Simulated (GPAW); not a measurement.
# Energy-loss spectra of CrO2 at finite momentum

What would EELS show for CrO2 at finite q?

Main program and level: GPAW 26.7.0; DFT, PBE, plane-wave PAW (GPAW data sets), scalar-relativistic, RPA, finite momentum transfer.

### Step 1. The structure

It takes space group P4_2/mnm (No. 136, tetragonal). The conventional cell has a = 4.421 Å, b = 4.421 Å, c = 2.917 Å, α = 90.00°, β = 90.00°, γ = 90.00°. Nearest to Cr lie 6 O at 1.88 to 1.92 Å. Nearest to O lie 3 Cr at 1.88 to 1.92 Å. Farther neighbours and most contacts between anions are not listed.

As a file:

```xyz
6
Lattice="4.4210 0.0000 0.0000 0.0000 4.4210 0.0000 0.0000 0.0000 2.9170" Properties=species:S:1:pos:R:3 pbc="T T T"
Cr    2.2105    2.2105    1.4585
Cr    0.0000    0.0000    0.0000
O     3.5412    0.8798    1.4585
O     3.0903    3.0903    0.0000
O     0.8798    3.5412    1.4585
O     1.3307    1.3307    0.0000
```

### Step 2. Loss at finite momentum

The inverse dielectric function at finite momentum is what electrons and inelastic X-rays measure.

eels.py reads:

```python
import numpy as np
from gpaw.response.df import DielectricFunction

df = DielectricFunction('full.gpw', frequencies={'type': 'nonlinear', 'domega0': 0.03, 'omega2': 8},
                        ecut=30,
                        eta=0.05,
                        nbands=39,
                        txt='df.txt')
for i, q_c in enumerate([[0.1250000000, 0.1250000000, 0.0000000000], [0.2500000000, 0.2500000000, 0.0000000000], [0.3750000000, 0.3750000000, 0.0000000000], [0.5000000000, 0.5000000000, 0.0000000000]]):
    df.get_eels_spectrum(xc='RPA', q_c=np.array(q_c), filename=f'eels_{i}.csv')
```

Launch:

```bash
$ OMP_NUM_THREADS=1 python eels.py
```

Output:

```text
Using integrator: PointIntegrator
NonLinearFrequencyDescriptor(from 0.000 to 36.247 eV, 421 points)
Nonperiodic BCs:  [False False False]
Using integrator: PointIntegrator
NonLinearFrequencyDescriptor(from 0.000 to 36.247 eV, 421 points)
Nonperiodic BCs:  [False False False]
Using integrator: PointIntegrator

Calculating chi0 body with:
    Ground state adapter containing:
    Number of spins: 2
    Number of kpoints: 768
    Number of irreducible kpoints: 147
    Number of completely occupied states: 16
    Number of partially occupied states: 22

    Linear response parametrization:
    q_c: [0.125, 0.125, 0.0]
    Number of frequency points: 421
    Planewave cutoff: 30.0
    Number of bands: 39
    Number of planewaves: 23
    Broadening (eta): 0.05

Integrating chi0 body.

Symmetries of q_c:
    Direct symmetries (Uq -> q): 4
    Indirect symmetries (TUq -> q): 0
In total 4 allowed symmetries.

252 groups of equivalent kpoints. 67.1875% reduction.

Integral kind: spectral function
```

The job ended after 1.9 min (1 thread of Intel Xeon Platinum 8488C (Sapphire Rapids), shared host; peak memory 0.27 GiB).

Numbers from this step:

- centre of weight of the strongest loss peak in the window: 10.70 eV

The loss function −Im 1/ε(q,E) has structure finer than the step of the table below, so its rows give means over 1 eV, whole bins alone (the curve runs from 0 to 15.8 eV). Peaks (eV: height): q = 0.25 Å⁻¹ 10.9: 1.47; q = 0.50 Å⁻¹ 11.0: 1.15, 13.9: 0.683; q = 0.75 Å⁻¹ 10.9: 0.938, 14.0: 0.743; q = 1.00 Å⁻¹ 5.2: 0.240, 11.3: 0.716, 14.0: 0.714, 15.2: 0.621.

The momentum lies along (0.71, 0.71, 0.00); shown as far as the bands summed reach, 16 eV; sum at mesh points, not converged in k. Table of loss function −Im 1/ε(q,E) by energy loss; means over each step:

```csv
energy loss (eV),q = 0.25 Å⁻¹,q = 0.50 Å⁻¹,q = 0.75 Å⁻¹,q = 1.00 Å⁻¹
1,0.0677,0.0410,0.0408,0.0387
2,0.0835,0.105,0.0930,0.0740
3,0.0837,0.0803,0.0838,0.0789
4,0.136,0.160,0.161,0.152
5,0.147,0.165,0.206,0.215
6,0.174,0.189,0.180,0.162
7,0.193,0.202,0.184,0.164
8,0.239,0.218,0.206,0.182
9,0.433,0.339,0.289,0.257
10,0.898,0.703,0.498,0.371
11,1.13,0.960,0.822,0.634
12,0.490,0.491,0.468,0.447
13,0.455,0.464,0.414,0.416
14,0.435,0.591,0.620,0.619
15,0.452,0.480,0.511,0.550
```

### Step 3. Results

```
centre of weight of the strongest loss peak in the window (loss at finite momentum, q = 0.25 per Å) : 10.7 eV
```

In words: At q = 0.25 Å⁻¹ the loss function has distinct maxima near 1.5 eV, 10.5 eV, 10.9 eV and 13.2 eV. Heights and fine structure depend on the k-mesh and the broadening typed. The window ends at 16 eV, and stronger loss can lie above it. 

[Machine, clock and banner lines and Python warnings are left out of the logs.]

[Logs are printed without paths, hosts, clocks, repeated set-up lines and the standing remarks that a program may print on its own settings, such as how far it seeks lower states.]

[Hosts, paths, dates, database ids (printed as entryN), source tags and the programs' standing remarks are cut or masked in the printed files.]
